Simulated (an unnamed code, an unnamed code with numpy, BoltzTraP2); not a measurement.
# Strain and the band edges of Li2HN, part 2 of 2

What does a small strain do to the gap and valleys of Li2HN? The cell was relaxed beforehand at this level; its volume lies 6.7 % under that of the starting entry.

unnamed code; DFT PBEsol, scalar-relativistic, plane waves, PAW.

So far. Step 5 (Strained cell: uniform, -0.5 %): The pressure is 0.90 GPa.

## Step 9: Strained cell: along y, -0.5 %

The opposite sign, so that central differences cancel the even orders.

File input.yaml:

```yaml
crystal:
  lattice:
    - [-1.7703192799, 2.729023535, 1.5944344328]
    - [1.7703192799, -2.729023535, 1.5944344328]
    - [1.7703192799, 2.729023535, -1.5944344328]
  atoms:
    - { symbol: Li, position: [0.7933914464, 0.5011693439, 0.2922221025] }
    - { symbol: Li, position: [0.2089472413, 0.5011693439, 0.7077778975] }
    - { symbol: H, position: [0.2716835783, 0.2716835783, 0.0] }
    - { symbol: "N", position: [0.9459777339, 0.9459777339, 0.0] }
kpoints:
  mp_grid: { grid: [8, 8, 8] }
hamiltonian:
  xc: pbesol
scf:
  occupations: { method: gaussian, width: 0.01 }
  n_extra_bands: 7
output:
  forces: true
  stress: true
  eigenvalues: true
  eigenstates:
    kpoints:
      - [0.5, 0.0, 0.5]
      - [0.0, 0.5, 0.0]
      - [0.5, 0.5, 0.5]
      - [0.0, 0.0, 0.0]
      - [-0.139388235, -0.139388235, 0.139388235]
  write_potential: true
  volumetric_format: npy
relax:
  adjacent_minimum: "off"
  f_tol: 0.002
  max_steps: 30
```

The run is started by

```
$ dft run input.yaml --threads 2 --pin off --max-ram 5120MiB --backend cpu --events-out ev --progress --plain --runs-dir out
```

Numbers of over 12 decimals in the logs are rounded to 6 here.

The log of the run:

```text
[...]
Crystal: 4 atoms, lattice volume = 30.812 Å³
Basis set: ecut = 420 eV, 581 PW (Γ), exchange–correlation on 50×50×50 points (8 copies of the dense FFT grid, shifted against one another)
Bands: 13, of which v1, the nominal top of the filled ones, is band 6 counted from 1 (5 counted from 0)
Symmetry: 4 space group operations
[...]
--- Relaxed structure (3 steps of the walk, 3 accepted, 0 SCFs on fresh bases) ---
  F+E_penalty+E_count = -802.04055015 eV   max|allowed force component| = 1.987e-3 eV/Å
  atoms:
    - { symbol: Li, position: [0.793311, 0.501492, 0.291819] }
    - { symbol: Li, position: [0.209673, 0.501492, 0.708181] }
    - { symbol: H, position: [0.271265, 0.271265, 0] }
    - { symbol: N, position: [0.945750, 0.945750, 0] }
[key lines of the parts left out:]
SCF converged after 6 iterations
Free energy (F): -802.040550 eV
Fermi energy:    4.628027 eV
P = ⅓ Tr σ = 0.3409 GPa (3.409 kbar)
```

Elapsed: 4.8 s, on 2 threads of Arm Neoverse V2, shared host; peak memory 0.34 GiB; 9.3 s of CPU time.

From the run's Fermi level; bands 1 to 6 are filled. Levels at the listed points:

```
     k1       k2      k3  band 4 (eV)  band 5 (eV)  band 6 (eV)  band 7 (eV)  band 8 (eV)  band 9 (eV)
    0.5        0     0.5       -6.881       -2.784       -2.687        1.484        7.645        9.362
      0      0.5       0       -6.881       -2.784       -2.687        1.484        7.645        9.362
    0.5      0.5     0.5       -4.356       -3.666       -2.963        1.769        7.366        9.217
      0        0       0       -3.784       -1.553       -1.485        2.036        5.692        6.521
-0.1394  -0.1394  0.1394       -5.971       -1.788       -1.483        3.239        6.629        7.534
```

## Step 10: Strained cell: along z, +0.5 %

A stretch along z gives the potentials and stresses for that axis.

Edit input.yaml of step 9 so:

```diff
@@ -2,5 +2,5 @@
   lattice:
-    - [-1.7703192799, 2.729023535, 1.5944344328]
-    - [1.7703192799, -2.729023535, 1.5944344328]
-    - [1.7703192799, 2.729023535, -1.5944344328]
+    - [-1.7703192799, 2.7427372211, 1.602406605]
+    - [1.7703192799, -2.7427372211, 1.602406605]
+    - [1.7703192799, 2.7427372211, -1.602406605]
   atoms:
```

The log of the run:

```text
[...]
Crystal: 4 atoms, lattice volume = 31.122 Å³
Basis set: ecut = 420 eV, 605 PW (Γ), exchange–correlation on 50×50×50 points (8 copies of the dense FFT grid, shifted against one another)
Bands: 13, of which v1, the nominal top of the filled ones, is band 6 counted from 1 (5 counted from 0)
Symmetry: 4 space group operations
[...]
--- Relaxed structure (5 steps of the walk, 5 accepted, 0 SCFs on fresh bases) ---
  F+E_penalty+E_count = -802.04077955 eV   max|allowed force component| = 1.419e-3 eV/Å
  atoms:
    - { symbol: Li, position: [0.794239, 0.502299, 0.291939] }
    - { symbol: Li, position: [0.210360, 0.502299, 0.708061] }
    - { symbol: H, position: [0.269747, 0.269747, 0] }
    - { symbol: N, position: [0.945654, 0.945654, 0] }
[key lines of the parts left out:]
SCF converged after 6 iterations
Free energy (F): -802.040780 eV
Fermi energy:    4.564364 eV
P = ⅓ Tr σ = -0.2035 GPa (-2.035 kbar)
```

The job ended after 7.6 s (2 threads; peak memory 0.34 GiB).

From the run's Fermi level; bands 1 to 6 are filled. Levels at the listed points:

```
     k1       k2      k3  band 4 (eV)  band 5 (eV)  band 6 (eV)  band 7 (eV)  band 8 (eV)  band 9 (eV)
    0.5        0     0.5       -6.835       -2.776       -2.691        1.477        7.552        9.282
      0      0.5       0       -6.835       -2.776       -2.691        1.477        7.552        9.282
    0.5      0.5     0.5       -4.374        -3.66       -2.919        1.752        7.344        9.085
      0        0       0       -3.807       -1.542       -1.491        1.961         5.71        6.526
-0.1394  -0.1394  0.1394       -5.956       -1.789       -1.475        3.186        6.539          7.5
```

## Step 11: Strained cell: along z, -0.5 %

The opposite sign, so that central differences cancel the even orders.

Edit input.yaml of step 10 so:

```diff
@@ -2,5 +2,5 @@
   lattice:
-    - [-1.7703192799, 2.7427372211, 1.602406605]
-    - [1.7703192799, -2.7427372211, 1.602406605]
-    - [1.7703192799, 2.7427372211, -1.602406605]
+    - [-1.7703192799, 2.7427372211, 1.5864622607]
+    - [1.7703192799, -2.7427372211, 1.5864622607]
+    - [1.7703192799, 2.7427372211, -1.5864622607]
   atoms:
```

The log of the run:

```text
[...]
Crystal: 4 atoms, lattice volume = 30.812 Å³
Basis set: ecut = 420 eV, 589 PW (Γ), exchange–correlation on 50×50×50 points (8 copies of the dense FFT grid, shifted against one another)
Bands: 13, of which v1, the nominal top of the filled ones, is band 6 counted from 1 (5 counted from 0)
Symmetry: 4 space group operations
[...]
--- Relaxed structure (6 steps of the walk, 6 accepted, 0 SCFs on fresh bases) ---
  F+E_penalty+E_count = -802.04078947 eV   max|allowed force component| = 1.269e-5 eV/Å
  atoms:
    - { symbol: Li, position: [0.792610, 0.500073, 0.292538] }
    - { symbol: Li, position: [0.207535, 0.500073, 0.707462] }
    - { symbol: H, position: [0.273596, 0.273596, 0] }
    - { symbol: N, position: [0.946259, 0.946259, 0] }
[key lines of the parts left out:]
SCF converged after 6 iterations
Free energy (F): -802.040789 eV
Fermi energy:    4.626198 eV
P = ⅓ Tr σ = 0.2116 GPa (2.116 kbar)
```

Elapsed: 9 s, on 2 threads; peak memory 0.34 GiB; 17 s of CPU time.

From the run's Fermi level; bands 1 to 6 are filled. Levels at the listed points:

```
     k1       k2      k3  band 4 (eV)  band 5 (eV)  band 6 (eV)  band 7 (eV)  band 8 (eV)  band 9 (eV)
    0.5        0     0.5       -6.892       -2.778       -2.667        1.479        7.621        9.253
      0      0.5       0       -6.892       -2.778       -2.667        1.479        7.621        9.253
    0.5      0.5     0.5       -4.278       -3.682       -2.954        1.817        7.374        9.157
      0        0       0       -3.728       -1.557       -1.501        2.054        5.714        6.474
-0.1394  -0.1394  0.1394        -5.96       -1.784       -1.476        3.242        6.579        7.572
```

## Step 12: Deformation potentials

Levels of different cells share no zero. Differences between bands need none; single edges are taken against the potential at the nuclei and a deep semicore band.

This step: DFT PBEsol, scalar-relativistic, plane waves, PAW (unnamed code with numpy post-processing).

Numbers from this step:

| Property | Result |
| --- | --- |
| modulus for uniform scaling (Voigt) | 57.9 GPa |
| conduction volume potential | 1.471 eV, from the deepest semicore band |
| valence volume potential | 2.147 eV, from the deepest semicore band |
| longitudinal constants | 151, 156.7, 66.8 GPa, along x, y and z of the run's Cartesian frame, ions relaxed |
| effective acoustic potentials | 1.6, 2.38 eV, electrons and holes, as the scattering model takes them: the volume part, with a shear part where a uniaxial potential or b and d were obtained; below cubic symmetry the r.m.s. over the strain directions that were run, each counted once |
| bulk modulus | 51.3 GPa |
| volume deformation potential of the gap | -0.676 eV, dE_gap/dlnV |
| pressure coefficient of the gap | 8.9 meV/GPa |

Central differences at +-0.005; hydro per unit volume strain; mean over a degenerate set; potential at the nuclei: smooth potential under a Gaussian of 0.2 Å, mean over atoms; neither reference gives absolute potentials. Deformation, by row:

```
strain        band            point  kx (Å⁻¹)  ky (Å⁻¹)  kz (Å⁻¹)  dE/d(strain), from the electrostatic potential at the nuclei (eV)  the same from the deepest semicore band (eV)  lowest branch less the mean (eV)  highest branch less the mean (eV)
 hydro  conduction                R     0.887         0    -0.985                                                              0.481                                         1.471                                 -                                  -
 hydro  conduction                X         0    -1.145         0                                                             -0.626                                         0.364                                 -                                  -
 hydro  conduction                Γ         0         0         0                                                             -4.945                                        -3.955                                 -                                  -
 hydro     valence  Γ-LAMBDA_0 0.42         0         0    -0.549                                                              1.157                                         2.147                                 -                                  -
    xx  conduction                R     0.887         0    -0.985                                                              1.192                                         2.333                                 -                                  -
    xx  conduction                X         0    -1.145         0                                                             -0.286                                         0.855                                 -                                  -
    xx  conduction                Γ         0         0         0                                                             -1.519                                        -0.378                                 -                                  -
    xx     valence  Γ-LAMBDA_0 0.42         0         0    -0.549                                                              0.321                                         1.462                                 -                                  -
    yy  conduction                R     0.887         0    -0.985                                                             -1.186                                         0.913                                 -                                  -
    yy  conduction                X         0    -1.145         0                                                              3.219                                         5.319                                 -                                  -
    yy  conduction                Γ         0         0         0                                                             -5.648                                        -3.549                                 -                                  -
    yy     valence  Γ-LAMBDA_0 0.42         0         0    -0.549                                                              1.481                                          3.58                                 -                                  -
    zz  conduction                R     0.887         0    -0.985                                                              1.434                                         1.164                                 -                                  -
    zz  conduction                X         0    -1.145         0                                                             -4.826                                        -5.097                                 -                                  -
    zz  conduction                Γ         0         0         0                                                             -7.674                                        -7.945                                 -                                  -
    zz     valence  Γ-LAMBDA_0 0.42         0         0    -0.549                                                              1.706                                         1.435                                 -                                  -
```

One per cent more volume, by uniform scaling, moves the gap of 2.95 eV by -7 meV.

## Step 13: Outcome

- modulus for uniform scaling (Voigt): 57.9 GPa
- conduction volume potential: 1.471 eV, from the deepest semicore band
- valence volume potential: 2.147 eV, from the deepest semicore band
- longitudinal constants: 151, 156.7, 66.8 GPa, along x, y and z of the run's Cartesian frame, ions relaxed
- effective acoustic potentials: 1.6, 2.38 eV, electrons and holes, as the scattering model takes them: the volume part, with a shear part where a uniaxial potential or b and d were obtained; below cubic symmetry the r.m.s. over the strain directions that were run, each counted once
- bulk modulus: 51.3 GPa
- volume deformation potential of the gap: -0.676 eV, dE_gap/dlnV
- pressure coefficient of the gap: 8.9 meV/GPa

The gap changes by -0.68 eV per unit of uniform volume strain, and by 9 meV per GPa of hydrostatic pressure. Uniform shrinking of the cell opens the gap. Pressure strains the axes unevenly, so the pressure coefficient follows from the strain along each axis and is not the volume potential over the bulk modulus. Differences between bands need no reference. Shifts of a single edge depend on the reference, and neither one used here is absolute. A zone-centre mode is imaginary: this structure is unstable and would distort. Principal masses come from a fit over all directions and scatter against single directions by up to about 15 % where the bands are not parabolic. Heavy hole masses rest on level differences of a few meV, which the changing plane-wave count disturbs at this cutoff; they can be off by a quarter. Below cubic symmetry pressure strains the axes unequally, so the pressure coefficient is built from the potentials along the axes and differs from −a/B.

[Launcher and loader lines and one remark on files are left out of these logs.]

[Logs are printed without paths, hosts, clocks, repeated set-up lines and the standing remarks that a program may print on its own settings, such as how far it seeks lower states.]

[Hosts, paths, dates, database ids (printed as entryN), source tags and the programs' standing remarks are cut or masked in the printed files.]
